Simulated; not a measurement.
# P_Ga in GaP (F-43m): charge-transition levels and formation energies

Aim: at which Fermi levels does P_Ga in GaP (F-43m) change its charge? The model is a cell of 250 host atoms with 1 Ga taken out and 1 P put in.

Main program and level: unnamed code; place-levels on PBEsol runs: charge-transition levels and formation energies with image-charge correction and potential alignment at the atomic sites; PAW set soft_1.

### Step 1. The starting structure

The cell holds 250 atoms: 124 Ga and 126 P. Its edges and angles: a = 19.229 Å, b = 19.229 Å, c = 19.229 Å, α = 60.0°, β = 60.0°, γ = 60.0°. It derives from GaP (space group F-43m). Nearest the centre at fractional (0.400, 0.400, 0.600): P127 at 0.00 Å, P76 at 2.36 Å, P68 at 2.36 Å, P116 at 2.36 Å, P66 at 2.36 Å, Ga125 at 3.85 Å, Ga175 at 3.85 Å, Ga135 at 3.85 Å.

Known beforehand: the electronic dielectric constant, 10.63, and the static one, 12.62, computed on the host (DFPT, PBEsol).

The cell's shortest repeat is 19.2 Å.

### Step 2. Charge states

Levels follow from differences of total energies between charge states, each relaxed by itself.

Random displacements of about 0.04 Å break the site symmetry at the start, so that the relaxation can reach a distorted minimum if there is one. Forces are taken at the zone centre alone. The cell holds 1 electron fewer than the neutral one, with a uniform background that keeps it neutral on the whole. The electron count is odd, so at least one spin is unpaired; this run locks the moment at 1 μB.

One state's input; the others differ in charge, spin, start and seed, and in occupations where the table says so.

qp1_M1.relax/input.yaml

```yaml
crystal:
  lattice:
    - [0.0, 2.71944326, 2.71944326]
    - [2.71944326, 0.0, 2.71944326]
    - [2.71944326, 2.71944326, 0.0]
  atoms:
    - { symbol: Ga, position: [0.0, 0.0, 0.0] }
    - { symbol: P, position: [0.75, 0.75, 0.75] }
  supercell: [5, 5, 5]
  defects: [{ substitution: { at: 126, symbol: P } }]
total_charge: 1
basis:
  ecutwfc: 420
  xc_grid: 2
hamiltonian:
  xc: pbesol
  pseudopotentials: { kind: paw, paw: { folder: soft_1 }, xc_functional: pbe }
kpoints:
  mp_grid: { grid: [1, 1, 1] }
magnetization:
  spin_polarized: true
  initial_magnetization: 1
  spin_locking: { lock_magnetization: hard }
scf:
  occupations: { method: fixed }
  max_iter: 100
output:
  forces: true
  charged_corrections:
    epsilon: 10.63
    static_epsilon: 12.62
    defect_position: [0.4, 0.4, 0.6]
relax:
  f_tol: 0.02
  max_steps: 60
  random_displacement: { amplitude: 0.04, seed: 412 }
checkpoint:
  write: "../qp1_M1.relax.run"
  compress: false
  write_wavefunctions: true
  write_every: 100000
```

Run with:

```console
$ dft run input.yaml --threads 32 --pin off --max-ram 84787MiB --backend cuda --events-out ev --progress --plain --runs-dir out --max-vram 78GiB
```

The energy is taken again at one point at (¼, ¼, ¼), on the same structure.

The run of this state that the levels use, under PBEsol:

qp1_M1.quarter/input.yaml

```yaml
crystal:
  checkpoint: "../qp1_M1.relax.run"
  host: checkpoint
total_charge: 1
basis:
  ecutwfc: 420
  xc_grid: 2
hamiltonian:
  xc: pbesol
  pseudopotentials: { kind: paw, paw: { folder: soft_1 }, xc_functional: pbe }
kpoints:
  mp_grid: { grid: [1, 1, 1], shift: [0.25, 0.25, 0.25] }
magnetization:
  spin_polarized: true
  initial_magnetization: 1
  spin_locking: { lock_magnetization: hard }
scf:
  occupations: { method: fixed }
  max_iter: 100
output:
  forces: true
  charged_corrections:
    epsilon: 10.63
    static_epsilon: 12.62
    defect_position: [0.4, 0.4, 0.6]
  eigenvalues: true
  eigenstates: { localisation: true }
  efg: {}
checkpoint:
  read: "../qp1_M1.relax.run"
  write: "../qp1_M1.quarter.run"
  compress: false
  write_wavefunctions: false
  write_every: 100000
```

Relaxations under PBEsol at the zone centre alone; times on 1 × NVIDIA GB200 with 32 threads of Arm Neoverse V2, shared host:

| charge | moment (μB) | occupations | outcome | steps | largest displacement against the far atoms (Å) | time |
| --- | --- | --- | --- | --- | --- | --- |
| +1 | 1 | fixed | converged | 4 | 0.04 | 18 s |
| +2 | 0 | fixed | converged | 5 | 0.11 | 13 s |

Single points under PBEsol at one point at (¼, ¼, ¼); times on 1 × NVIDIA GB200 with 32 threads of Arm Neoverse V2, shared host:

| charge | moment (μB) | occupations | outcome | time |
| --- | --- | --- | --- | --- |
| +1 | 1 | fixed | converged | 32 s |
| +2 | 0 | fixed | converged | 14 s |

Distances (Å) from P127 to the nearest atoms after relaxation with PBEsol:

| charge | moment (μB) | 1. | 2. | 3. | 4. | 5. | 6. |
| --- | --- | --- | --- | --- | --- | --- | --- |
| +1 | 1 | P 2.32 | P 2.32 | P 2.32 | P 2.32 | Ga 3.85 | Ga 3.85 |
| +2 | 0 | P 2.24 | P 2.24 | P 2.24 | P 2.24 | Ga 3.86 | Ga 3.86 |

### Step 3. Levels against the band edges, PBEsol, the zone centre alone

qp1_M1.gamma/input.yaml, as its differences from qp1_M1.quarter/input.yaml of step 2:

```diff
@@ -11,3 +11,3 @@
 kpoints:
-  mp_grid: { grid: [1, 1, 1], shift: [0.25, 0.25, 0.25] }
+  mp_grid: { grid: [1, 1, 1] }
 magnetization:
@@ -26,7 +26,5 @@
   eigenvalues: true
-  eigenstates: { localisation: true }
-  efg: {}
 checkpoint:
   read: "../qp1_M1.relax.run"
-  write: "../qp1_M1.quarter.run"
+  write: "../qp1_M1.gamma.run"
   compress: false
```

Elapsed: 5 s, on 1 × NVIDIA GB200 with 32 threads of Arm Neoverse V2, shared host; peak memory 4.7 GiB.

levels.gamma.yaml

```yaml
host:
  run: host.gamma.run
states: [qp1_M1.gamma.run, qp2.gamma.run]
geometry_from:
  qp1_M1.gamma.run: qp1_M1.relax.run
  qp2.gamma.run: qp2.relax.run
chemical_potentials:
  Ga:
    energy: -3743.205341
    dataset: <sha256 of the dataset>
  P:
    energy: -740.035429
    dataset: "<sha256 of the dataset>"
```

Run with:

```console
$ dft place-levels levels.gamma.yaml -- --threads 32 --pin off --max-ram 84787MiB --backend cuda --max-vram 78GiB
```

Numbers of over 12 decimals in the logs are rounded to 6 here.

The program printed:

```text
(+2/+1) 0.391 eV above the valence edge, 1.050 eV under the conduction edge
formation energy of charge +2: +1.428 eV with the Fermi level at the valence edge
formation energy of charge +1: +1.819 eV with the Fermi level at the valence edge
  edges by pbesol, gap 1.441 eV; the host is sampled to repeats of 19.23 Å
[... the lines on each state left out ...]
```

Wall time 0.35 s (32 threads).

Under PBEsol the gap is 1.44 eV, (+2/+1) 0.39 eV.

### Step 4. place-levels, PBEsol, one point at (¼, ¼, ¼)

A charged cell interacts with its images and the background, and its potential has another zero than the host's. place-levels removes the first by a point-charge model, screened by the static dielectric constant since the ions have relaxed around the charge, and the second by comparing potentials at atoms far from the defect.

The host is a run of the defect-free crystal in the same cutoffs, grids and k-points, so that basis and sampling errors cancel in part in the differences. The host is run in a cell of 2 atoms on a matching mesh. Its band edges are searched through the zone by a band path, so the gap is smaller than, or equal to, that on the mesh. Chemical potentials are energies per atom of Ga (alpha-Ga (Cmce)) and P (black phosphorus), run with the same functional and cutoff.

levels.quarter.yaml

```yaml
host:
  run: host.quarter.run
states: [qp1_M1.quarter.run, qp2.quarter.run]
geometry_from:
  qp1_M1.quarter.run: qp1_M1.relax.run
  qp2.quarter.run: qp2.relax.run
chemical_potentials:
  Ga:
    energy: -3743.205341
    dataset: <sha256 of the dataset>
  P:
    energy: -740.035429
    dataset: "<sha256 of the dataset>"
```

Run with:

```console
$ dft place-levels levels.quarter.yaml -- --threads 32 --pin off --max-ram 84787MiB --backend cuda --max-vram 78GiB
```

The program printed:

```text
(+2/+1) 0.484 eV above the valence edge, 0.964 eV under the conduction edge
formation energy of charge +2: +1.386 eV with the Fermi level at the valence edge
formation energy of charge +1: +1.870 eV with the Fermi level at the valence edge
  edges by pbesol, gap 1.448 eV; the host is sampled to repeats of 19.23 Å
  the defect's cells are sampled to repeats of 19.23 Å, like sampling
  charge +2: -557514.2952 eV with its correction of +0.369 eV, at epsilon 12.62, aligned at sites: -0.0076 eV, mean over 83 atomic sites at or beyond 9.61 Å from the defect at [0.4000, 0.4000, 0.6000], with +0.000000 for the charge's moments and without [...]
[...]
of states[1] (qp2.quarter.run): how wide its charge is, is not read beside other atoms or cores, and a band state would take no correction. [...]
  of states[0] (qp1_M1.quarter.run): how wide its charge is, is not read beside other atoms or cores, and a band state would take no correction. [...]
```

Elapsed: 0.36 s, on 32 threads.

Under PBEsol the gap is 1.45 eV, (+2/+1) 0.48 eV; the stage before (PBEsol, at other k-points) gave a gap of 1.44 eV and levels within 0.09 eV of these.

Levels between the charges placed, in eV above the valence top:

|  | gap (eV) | (+2/+1) |
| --- | --- | --- |
| PBEsol | 1.45 | 0.48 |

Corrections by state:

| charge | moment (μB) | image terms and alignment (eV) | band filling (eV) | ε used | over the lowest of its charge, as the program ranks them, band filling apart (eV) |
| --- | --- | --- | --- | --- | --- |
| +2 | 0.0 | 0.369 | - | 12.62 | 0.000 |
| +1 | 1.0 | 0.094 | - | 12.62 | 0.000 |

From the program's caveats on the states, each cut to its opening words:

- charge +2, +1 (1 μB): how wide its charge is, is not read beside other atoms or cores, and a band state would take no correction

Chemical potentials of the elements' reference phases, run alike. Formation energies (elemental references), with the Fermi level at the valence top and at the conduction bottom (gap 1.45 eV):

| charge | at valence top (eV) | at conduction bottom (eV) | correction included (eV) |
| --- | --- | --- | --- |
| +2 | 1.39 | 4.28 | 0.37 |
| +1 | 1.87 | 3.32 | 0.09 |

Fermi level (eV), lowest formation energy (eV) and a bar from the least value:
```
     0.00       1.39 
     0.13       1.65 ####
     0.26       1.91 ########
     0.39       2.17 ############
     0.53       2.40 ################
     0.66       2.53 ##################
     0.79       2.66 ####################
     0.92       2.79 ######################
     1.05       2.92 ########################
     1.18       3.05 ##########################
     1.32       3.19 ############################
     1.45       3.32 ##############################
```

### Step 5. The ladder

Levels between neighbouring charges, in eV above each run's own valence top:

|  | gap (eV) | (+2/+1) | GPU time a state at this stage (restarts are quicker than cold starts) |
| --- | --- | --- | --- |
| PBEsol, zone centre alone | 1.44 | 0.39 | 4.1 s |
| PBEsol, (¼, ¼, ¼) | 1.45 | 0.48 | 23 s |

### Step 6. Outcome

```json
{
  "gap of the host": "1.45 eV (PBEsol)",
  "level (plus 2/plus 1)": "0.48 eV above the valence top",
  "lowest of the charges placed, just above the valence top (0.02 eV)": "+2",
  "lowest of the charges placed, just below the conduction bottom (0.02 eV)": "+1",
  "lowest formation energy at mid-gap of the charges run, elemental references": "2.59 eV"
}
```

**Reading.** Of the charges placed (+1 and +2), the lowest changes at 0.48 eV (+2/+1) above the valence top, in a gap of 1.45 eV. Charges above +2 and below +1 were not placed, so these runs say nothing of levels that involve them. States placed: +2 at 0 μB; +1 at 1 μB. Other spin states or structures, where not listed, weren't placed. Under PBEsol, the change of sampling (the zone centre alone against one point at (¼, ¼, ¼)) moves a level by 0.09 eV, which is the scale of doubt on levels at the coarser sampling. Charge +2 ran without spin polarisation alone, with filled and empty levels under 1 eV apart; a triplet, if lower, would move its levels. Limits: one k-point off the zone centre stands for the whole zone; PBEsol makes the gap too small and tends to spread out bound carriers; force components of up to 0.13 eV/Å remain in a run at the final settings.

[Logs are printed without paths, hosts, clocks, repeated set-up lines and the standing remarks that a program may print on its own settings, such as how far it seeks lower states.]

[Hosts, paths, dates, database ids (printed as entryN), source tags and the programs' standing remarks are cut or masked in the printed files.]

[Where a table of states has a column of steps, it counts the stored structures, which are thinned; the runs took as many ionic steps or more.]

[A defect's name tells the site on which it was built; relaxed atoms can leave that site.]

[For some hosts the program warned that the k-mesh of the response run may be too coarse for force constants and the static dielectric constant; such warnings are not shown here.]
